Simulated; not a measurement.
# Ni2Ge: spectral function in the small cell's zone, part 2 of 2

How much of the parent's band structure survives the superstructure in Ni2Ge?

DFT, r2SCAN, plane-wave PAW, default files, scalar-relativistic.

So far: Set-up; Unfolding onto the small cell.

### Step 2. Unfolding onto the small cell (continued)

Peaks of A(k,E) at the labelled points: for each region the eleven nearest the zero at most, each over 6 % of that point's highest, and the highest may be left out; weight and spread sum the levels within three half widths or 0.3 eV, so near peaks share levels. Peaks of the spectral function, the first 40 of 60 rows:

| point | weight on | E (eV) | A (1/eV) | weight near the peak | rms spread of levels (eV) |
| --- | --- | --- | --- | --- | --- |
| Γ | total | -5.07 | 7.659 | 2.374 | 0 |
| Γ | total | -3.89 | 8.369 | 4.093 | 0.146 |
| Γ | total | -3.59 | 8.069 | 2.918 | 0.066 |
| Γ | total | -3.03 | 7.597 | 2.193 | 0 |
| Γ | total | -1.99 | 7.061 | 3.197 | 0.131 |
| Γ | total | -1.71 | 5.646 | 3.197 | 0.131 |
| Γ | total | -1.25 | 15.38 | 5.522 | 0.082 |
| Γ | total | -0.61 | 5.866 | 1.659 | 0 |
| Γ | total | 2.45 | 5.831 | 1.461 | 0 |
| M | total | -4.73 | 1.543 | 0.372 | 0 |
| M | total | -3.95 | 9.736 | 3.323 | 0.086 |
| M | total | -3.03 | 6.207 | 2.16 | 0.053 |
| M | total | -2.55 | 7.871 | 3.503 | 0.108 |
| M | total | -2.31 | 7.344 | 4.895 | 0.155 |
| M | total | -1.77 | 4.56 | 0.902 | 0 |
| M | total | -1.35 | 12.54 | 6.753 | 0.102 |
| M | total | -1.21 | 14.43 | 7.539 | 0.124 |
| M | total | -0.65 | 5.525 | 1.671 | 0.045 |
| M | total | 0.79 | 1.757 | 0.514 | 0 |
| K | total | -3.81 | 2.379 | 0.611 | 0 |
| K | total | -3.01 | 6.4 | 2.064 | 0.099 |
| K | total | -2.71 | 10.11 | 2.968 | 0.028 |
| K | total | -2.33 | 6.611 | 2.223 | 0.095 |
| K | total | -2.13 | 5.077 | 2.771 | 0.149 |
| K | total | -1.79 | 10.51 | 3.28 | 0.066 |
| K | total | -1.49 | 12.09 | 4.213 | 0.122 |
| K | total | -1.11 | 13.04 | 3.815 | 0 |
| K | total | -0.57 | 1.316 | 0.205 | 0 |
| K | total | 0.49 | 2.736 | 0.81 | 0 |
| K | total | 1.21 | 2.22 | 0.663 | 0 |
| A | total | -3.47 | 10.01 | 3.082 | 0.035 |
| A | total | -3.03 | 6.453 | 1.807 | 0 |
| A | total | -1.99 | 7.26 | 2.803 | 0.118 |
| A | total | -1.73 | 3.889 | 2.803 | 0.118 |
| A | total | -1.27 | 11.52 | 4.478 | 0.102 |
| A | total | -1.05 | 5.925 | 4.478 | 0.102 |
| A | total | -0.61 | 8.045 | 2.341 | 0 |
| A | total | 0.13 | 6.616 | 1.993 | 0 |
| A | total | 2.45 | 1.994 | 0.539 | 0 |
| L | total | -3.65 | 6.924 | 2.114 | 0.089 |

The DOS has structure finer than the step of the table below, so its rows give means over 1 eV, whole bins alone (the curve runs from -27.0 to 4.58 eV). Peaks (eV: height): total -25.5: 199; Ni 3d -3.0: 19.3, -2.1: 14.9, -1.8: 11.8, -1.2: 21.8; Ge 4p -6.9: 1.22, -6.2: 1.23, -4.5: 2.09, -4.0: 2.60; Ge 4s -10.0: 2.47, 1.3: 0.343; Ni 4s -11.1: 0.323, -7.0: 0.579, -1.0: 0.321, 4.1: 0.696.

* holds the states left over by the projection beside any projected weight of its own. Table of DOS by E, zero at the Fermi level; means over each step; values in states/eV/cell:

| E (eV) | total | Ni 3d | Ge 4p | Ge 4s | Ni 4s | Ni 4p* | Ge 3d |
| --- | --- | --- | --- | --- | --- | --- | --- |
| -26 | 12.5 | 0.00599 | 8.6e-4 | 1.5e-4 | 0.00498 | 4.1e-4 | 12.4 |
| -25 | 7.54 | 0.00364 | 5.1e-4 | 9.3e-5 | 0.00299 | 2.5e-4 | 7.53 |
| -24 | 0 | 0 | 0 | 0 | 0 | 0 | 0 |
| -23 | 0 | 0 | 0 | 0 | 0 | 0 | 0 |
| -22 | 0 | 0 | 0 | 0 | 0 | 0 | 0 |
| -21 | 0 | 0 | 0 | 0 | 0 | 0 | 0 |
| -20 | 0 | 0 | 0 | 0 | 0 | 0 | 0 |
| -19 | 0 | 0 | 0 | 0 | 0 | 0 | 0 |
| -18 | 0 | 0 | 0 | 0 | 0 | 0 | 0 |
| -17 | 0 | 0 | 0 | 0 | 0 | 0 | 0 |
| -16 | 0 | 0 | 0 | 0 | 0 | 0 | 0 |
| -15 | 0 | 0 | 0 | 0 | 0 | 0 | 0 |
| -14 | 0.00648 | 0 | 7.0e-5 | 0.00235 | 0.00404 | 2.0e-6 | 0 |
| -13 | 0.343 | 0.00148 | 0.0215 | 0.136 | 0.184 | 6.8e-4 | 0 |
| -12 | 0.682 | 0.0114 | 0.0755 | 0.320 | 0.271 | 0.00356 | 0 |
| -11 | 1.11 | 0.0504 | 0.118 | 0.658 | 0.273 | 0.0110 | 3.5e-4 |
| -10 | 1.66 | 0.200 | 0.121 | 1.16 | 0.151 | 0.0215 | 4.3e-4 |
| -9 | 0.198 | 0.0374 | 0.00601 | 0.140 | 0.0123 | 0.00241 | 0 |
| -8 | 0.0383 | 0.00466 | 0.0221 | 9.1e-4 | 0.0103 | 2.7e-4 | 0 |
| -7 | 1.59 | 0.279 | 0.840 | 0.0963 | 0.359 | 0.0153 | 6.1e-4 |
| -6 | 1.84 | 0.536 | 0.893 | 0.132 | 0.257 | 0.0229 | 8.0e-4 |
| -5 | 3.08 | 1.44 | 1.27 | 0.0615 | 0.260 | 0.0434 | 0.00136 |
| -4 | 5.36 | 3.50 | 1.59 | 0.0239 | 0.143 | 0.103 | 0.00190 |
| -3 | 8.09 | 7.38 | 0.335 | 0.0265 | 0.125 | 0.217 | 0.00412 |
| -2 | 10.6 | 10.1 | 0.260 | 0.0178 | 0.101 | 0.141 | 0.00313 |
| -1 | 11.6 | 10.9 | 0.311 | 0.0812 | 0.132 | 0.145 | 0.00265 |
| 0 | 3.07 | 2.30 | 0.528 | 0.0771 | 0.0916 | 0.0733 | 5.3e-4 |
| 1 | 2.00 | 1.01 | 0.585 | 0.225 | 0.0879 | 0.0922 | 3.5e-4 |
| 2 | 1.82 | 0.631 | 0.741 | 0.218 | 0.121 | 0.108 | 2.9e-4 |
| 3 | 1.91 | 0.458 | 0.870 | 0.164 | 0.261 | 0.156 | 4.7e-4 |
| 4 | 1.87 | 0.310 | 0.734 | 0.0734 | 0.508 | 0.246 | 7.0e-4 |

This run's widths, added to any smearing of the DOS itself: Gaussian 0.1 eV, Lorentzian 0.2 eV plus 0.08 an eV of depth. The intensity by binding energy, zero at the Fermi level; values in % of the maximum within 13 eV:

```
binding energy (eV)  21.2 eV  100 eV  1486.7 eV  8047.8 eV  9251.7 eV
                 -1     2.01    1.91       2.15       2.75       2.40
                  0     16.9    14.5       15.9       22.5       19.7
                  1     64.2    63.1       64.0       62.6       52.7
                  2     71.2    70.2       70.5       59.2       48.2
                  3     60.4    57.5       58.9       56.7       47.2
                  4     39.1    26.9       32.5       55.9       49.2
                  5     20.5    11.0       16.3       47.2       43.5
                  6     11.9    5.05       9.74       43.7       41.5
                  7     8.86    2.95       7.37       41.1       39.4
                  8     2.35    1.18       2.87       17.2       16.7
                  9     1.47    1.12       3.76       34.7       34.5
                 10     2.21    1.77       8.59       98.8       98.8
                 11     1.31    1.14       6.59       75.7       75.6
                 12        -   0.773       4.45       47.6       47.5
                 13        -   0.605       2.88       25.7       25.6
                 14        -   0.540       1.85       10.1       9.88
                 15        -   0.560       1.67       5.31       5.07
                 16        -   0.625       1.80       3.82       3.53
                 17        -   0.733       2.09       3.29       2.94
                 18        -   0.899       2.57       3.24       2.79
                 19        -    1.15       3.31       3.56       2.98
                 20        -    1.56       4.49       4.32       3.52
                 21        -    2.25       6.50       5.80       4.64
                 22        -    3.54       10.3       8.73       6.89
                 23        -    6.32       18.4       15.2       11.9
                 24        -    13.5       39.3       31.9       24.8
                 25        -    31.3       91.2       73.5       57.1
                 26        -    31.7       92.5       74.5       57.9
                 27        -    13.7       40.0       32.3       25.1
```

Maxima picked by a test of local sharpness, so broad peaks and shoulders can be missing; peaks within 0.45 eV of a curve's cut are left out. Valence peaks, by row:

| photon energy (eV) | binding energy (eV) | height (% of the maximum within 13 eV) | main shell | its share (%) |
| --- | --- | --- | --- | --- |
| 21.2 | 3.95 | 39.79 | Ni 3d | 66.9 |
| 21.2 | 3 | 61.01 | Ni 3d | 92.18 |
| 21.2 | 2.05 | 71.74 | Ni 3d | 95.25 |
| 21.2 | 1.3 | 100 | Ni 3d | 96.81 |
| 100 | 25.5 | 37.72 | Ge 3d | 99.86 |
| 100 | 3.85 | 28.19 | Ni 3d | 98.77 |
| 100 | 2.95 | 58.37 | Ni 3d | 99.58 |
| 100 | 2.05 | 70.62 | Ni 3d | 99.72 |
| 100 | 1.3 | 100 | Ni 3d | 99.77 |
| 1487 | 25.5 | 110 | Ge 3d | 99.92 |
| 1487 | 10.05 | 8.651 | Ge 4s | 68.51 |
| 1487 | 3.9 | 33.45 | Ni 3d | 81.01 |
| 1487 | 2.95 | 59.66 | Ni 3d | 94.86 |
| 1487 | 2.05 | 70.92 | Ni 3d | 96.67 |
| 1487 | 1.3 | 100 | Ni 3d | 97.14 |
| 8048 | 25.5 | 88.6 | Ge 3d | 99.48 |
| 8048 | 10.1 | 100 | Ge 4s | 89.11 |
| 8048 | 6.3 | 44.61 | Ge 4p | 33.19 |
| 8048 | 4.5 | 55.32 | Ge 4p | 47.97 |
| 8048 | 4 | 56.18 | Ge 4p | 48.08 |
| 8048 | 3 | 57.18 | Ni 3d | 63.02 |
| 8048 | 2.05 | 59.61 | Ni 3d | 73.45 |
| 8048 | 1.3 | 86.12 | Ni 3d | 72.04 |
| 8048 | 0.2 | 33.07 | Ni 3d | 41.94 |
| 9252 | 25.5 | 68.85 | Ge 3d | 99.34 |
| 9252 | 10.1 | 100 | Ge 4s | 89.65 |
| 9252 | 6.3 | 42.47 | Ge 4s | 34.39 |
| 9252 | 4.55 | 49.99 | Ge 4p | 47.35 |
| 9252 | 4.05 | 49.49 | Ge 4p | 49.47 |
| 9252 | 3 | 47.59 | Ni 3d | 57.85 |
| 9252 | 2.05 | 48.5 | Ni 3d | 68.98 |
| 9252 | 1.3 | 70.79 | Ni 3d | 66.97 |
| 9252 | 0.2 | 28.89 | Ni 3d | 36.68 |

Shapes are the site's partial DOS without matrix elements, which overweights lines from ligand s bands. The intensity by emission energy less the core level's binding energy, zero at the Fermi level; read off at these points; values in % of the unpolarised maximum:

```
emission energy less the core level's binding energy (eV)  Ge K-beta valence  Ge K-beta valence, E along x  Ge K-beta valence, E along y  Ge K-beta valence, E along z  Ge L3-N1  Ni L-alpha
                                                    -27.0              0.586                         0.594                         0.594                         0.568     0.457      0.0751
                                                    -26.0              0.652                         0.659                         0.659                         0.635     0.521      0.0907
                                                    -25.0              0.720                         0.727                         0.727                         0.701     0.594      0.0971
                                                    -24.0              0.792                         0.802                         0.802                         0.769     0.682      0.0949
                                                    -23.0              0.881                         0.893                         0.893                         0.853     0.794      0.0984
                                                    -22.0              0.992                          1.01                          1.01                         0.961     0.940       0.106
                                                    -21.0               1.13                          1.14                          1.14                          1.10      1.13       0.117
                                                    -20.0               1.30                          1.32                          1.32                          1.27      1.39       0.131
                                                    -19.0               1.52                          1.53                          1.53                          1.49      1.75       0.148
                                                    -18.0               1.81                          1.82                          1.82                          1.78      2.29       0.169
                                                    -17.0               2.19                          2.19                          2.19                          2.19      3.12       0.196
                                                    -16.0               2.75                          2.73                          2.73                          2.77      4.54       0.230
                                                    -15.0               3.59                          3.54                          3.54                          3.70      7.36       0.276
                                                    -14.0               5.00                          4.86                          4.86                          5.28      14.1       0.343
                                                    -13.0               7.35                          7.02                          7.02                          7.99      29.2       0.456
                                                    -12.0               10.6                          9.96                          9.96                          11.8      53.5       0.677
                                                    -11.0               13.9                          13.0                          13.0                          15.5      84.8        1.13
                                                    -10.0               16.9                          16.3                          16.3                          17.9      97.8        1.75
                                                     -9.0               21.9                          22.3                          22.3                          21.1      53.1        1.65
                                                     -8.0               35.8                          37.6                          37.6                          32.3      23.6        2.14
                                                     -7.0               59.8                          62.5                          62.5                          54.3      20.3        4.39
                                                     -6.0               80.2                          83.1                          83.1                          74.4      19.7        8.07
                                                     -5.0               96.7                           101                           101                          87.6      13.9        17.3
                                                     -4.6               99.9                           104                           104                          91.5      11.5        24.0
                                                     -4.5               99.9                           104                           104                          91.9      11.0        25.9
                                                     -4.4               99.6                           103                           103                          92.0      10.5        27.7
                                                     -4.0               94.6                          97.5                          97.5                          88.6      8.80        35.6
                                                     -3.0               66.1                          69.3                          69.3                          59.5      6.98        65.2
                                                     -2.0               45.6                          48.4                          48.4                          39.8      7.46        91.0
                                                     -1.0               36.2                          38.2                          38.2                          31.2      10.2        83.0
                                                      0.0               26.1                          26.5                          26.5                          23.5      5.85        24.9
                                                      1.0               14.1                          14.2                          14.2                          12.9      2.16        5.42
```

Window up to 4.6 eV. Shell moments, by row:

```
element  shell  occupied states an atom  centre of occupied part (eV)  rms width of occupied part (eV)  centre up to the window's top (eV)  rms width up to the window's top (eV)
     Ge     4s                    1.444                         -9.65                            2.622                              -7.278                                  5.273
     Ge     4p                    3.062                        -4.857                            2.336                              -2.322                                  4.022
     Ge     3d                    9.997                        -25.49                           0.6231                              -25.49                                  0.687
     Ni     4s                   0.5841                        -7.389                            3.907                               -4.03                                  5.933
     Ni    4p*                   0.1901                        -3.145                            2.339                             -0.2637                                  3.586
     Ni     3d                    8.971                        -2.343                            1.523                              -2.014                                  1.852
```

Recipe: projected DOS times atomic cross section and asymmetry factor (linear light, 54.7° from the polarisation), occupied states only, Fermi edge at 300 K, a Lorentzian width of 0.2 eV growing by 0.08 eV per eV of binding energy, and a resolution of 0.1 eV. Curves are cut 10 eV under the photon energy, above any shell that the free atom's threshold puts out of reach, or at the lower edge of the window: 11.2 eV at 21.2 eV, 27.1 eV at 100 eV, 27.1 eV at 1486.7 eV, 27.1 eV at 8047.8 eV and 27.1 eV at 9251.7 eV. A star in tables and legends marks shells that hold the states left over by the projection (1.0 % of the filled ones), a stand-in for orbitals that the files don't project on. Matrix elements of the solid and inelastic losses aren't modelled, nor non-dipole terms, which matter above 3 keV.

Share of each shell in the spectrum's area (%), by photon energy:

| shell | 21.2 eV | 100 eV | 1486.7 eV | 8047.8 eV | 9251.7 eV |
| --- | --- | --- | --- | --- | --- |
| Ge 4s | 0.0 | 0.3 | 3.3 | 32.6 | 36.9 |
| Ge 4p | 17.9 | 0.2 | 3.4 | 11.2 | 11.3 |
| Ge 3d | 0.0 | 32.6 | 54.6 | 28.9 | 25.2 |
| Ni 4s | 0.2 | 0.1 | 1.3 | 11.4 | 12.8 |
| Ni 3d | 81.6 | 66.7 | 37.3 | 15.7 | 13.5 |

Cross sections used, in Mb an electron:

```csv
shell,21.2 eV,100 eV,1486.7 eV,8047.8 eV,9251.7 eV
Ge 4s,0.0022,0.047,7.4e-4,2.2e-5,1.6e-5
Ge 4p,0.73,0.016,3.6e-4,3.5e-6,2.3e-6
Ge 3d,-,0.77,0.0019,3.0e-6,1.7e-6
Ni 4s,0.034,0.026,3.6e-4,9.4e-6,6.7e-6
Ni 3d,0.56,0.81,6.8e-4,8.4e-7,4.6e-7
```

States with weight above 0.08 nearest the zero at Γ of the zone, within the window kept, -7.3 to 2.7 eV (levels that the program groups as degenerate share a row):

```csv
E (eV),"weight, total",spin
-1.72,0.63,down
-1.72,0.63,up
-1.28,0.79,down
-1.28,0.79,up
-1.25,1.53,up
-1.25,1.53,down
-1.04,0.44,down
-1.04,0.44,up
-0.60,0.83,down
-0.60,0.83,up
```

States with weight above 0.08 nearest the zero at A of the zone, within the window kept, -7.3 to 2.7 eV (levels that the program groups as degenerate share a row):

```
E (eV)  weight, total  spin
 -1.28           1.21  down
 -1.28           1.21    up
 -1.25           0.47  down
 -1.25           0.47    up
 -1.04           0.56  down
 -1.04           0.56    up
 -0.60           1.17  down
 -0.60           1.17    up
  0.13           1.00  down
  0.13           1.00    up
```

The starting moments died away, so the state found is non-magnetic. At the Fermi level the DOS is 3.58 states/eV a cell, and on the broadened curves Ni 3d holds 74 % of the total there.

### Step 3. Summary of results

* least gap of the main run, on its meshes and path: under 0.05 eV or none
* weight of the stored levels near the edges (6 eV each way at most) held by levels of under half a state: 20 %, in 11.5 levels a point
* strongest listed peak within 13 eV of the zero, at 1486.7 eV: 1.3 eV binding, mostly Ni 3d
* strongest listed peak within 13 eV of the zero, at 21.2 eV: 1.3 eV binding, mostly Ni 3d
* Ni 3d centre of the filled part: -2.34 eV (9.0 states an atom)

In Ni2Ge, 39 % of the unfolded weight of the stored levels near the edges (6 eV each way at most) lies in levels of weight 0.8 or more, which follow one band of the small cell, and 20 % in levels under 0.5 (counting the strongest levels, 40 or so a point); close or degenerate levels can share a band's weight without a visible splitting, and the cell has no clear gap on its mesh. At 21.2 eV the valence spectrum has its highest listed peaks within 10.8 eV at 1.3 eV (Ni 3d), 2.0 eV (Ni 3d), 3.0 eV (Ni 3d) and 4.0 eV (Ni 3d). At 1486.7 eV the valence spectrum has its highest listed peaks within 13 eV at 1.3 eV (Ni 3d), 2.0 eV (Ni 3d), 3.0 eV (Ni 3d) and 3.9 eV (Ni 3d), and the deeper Ge 3d line at 25.5 eV is higher still (without the spin–orbit splitting that a measurement shows). The shell named is the one with most of the intensity, cross sections included, not always the one with most states there. In the main run, from 1486.7 eV towards hard X-rays the Ge 4s share grows by 34 points, as its cross section falls more slowly with photon energy than those of the shells it gains on. The structure comes from a computed Materials Project entry, not from a measurement. Semilocal functionals put filled localised shells such as Ge 3d too near the top of the filled states. The small cell is a construct: the lattice that results if the sites told apart by the superstructure are taken as alike. No such crystal need exist. Point labels of the unfolded spectra are those of the small cell's ideal zone; band tables of other cells use their own zones, and a strained cell shifts the points a little. In an ordered cell, fractional weights come from the new period, which folds the small cell's bands onto each other and mixes them.

The run (SCF, states at listed k-points, bands and DOS, r2SCAN, spin-polarised, Ni2Ge, 6 atoms, k-mesh 12×12×8, cutoff 500 eV, dense mesh 18×18×10) took 76 s on 4 threads of Intel Xeon Platinum 8488C (Sapphire Rapids), shared host.

[Logs are printed without paths, hosts, clocks, repeated set-up lines and the standing remarks that a program may print on its own settings, such as how far it seeks lower states.]

[Hosts, paths, dates, database ids (printed as entryN), source tags and the programs' standing remarks are cut or masked in the printed files.]

[Maps of the electrostatic potential energy from the program leave out the sawtooth potential of an applied field or a dipole correction, so their vacuum need not be flat; work functions include it.]
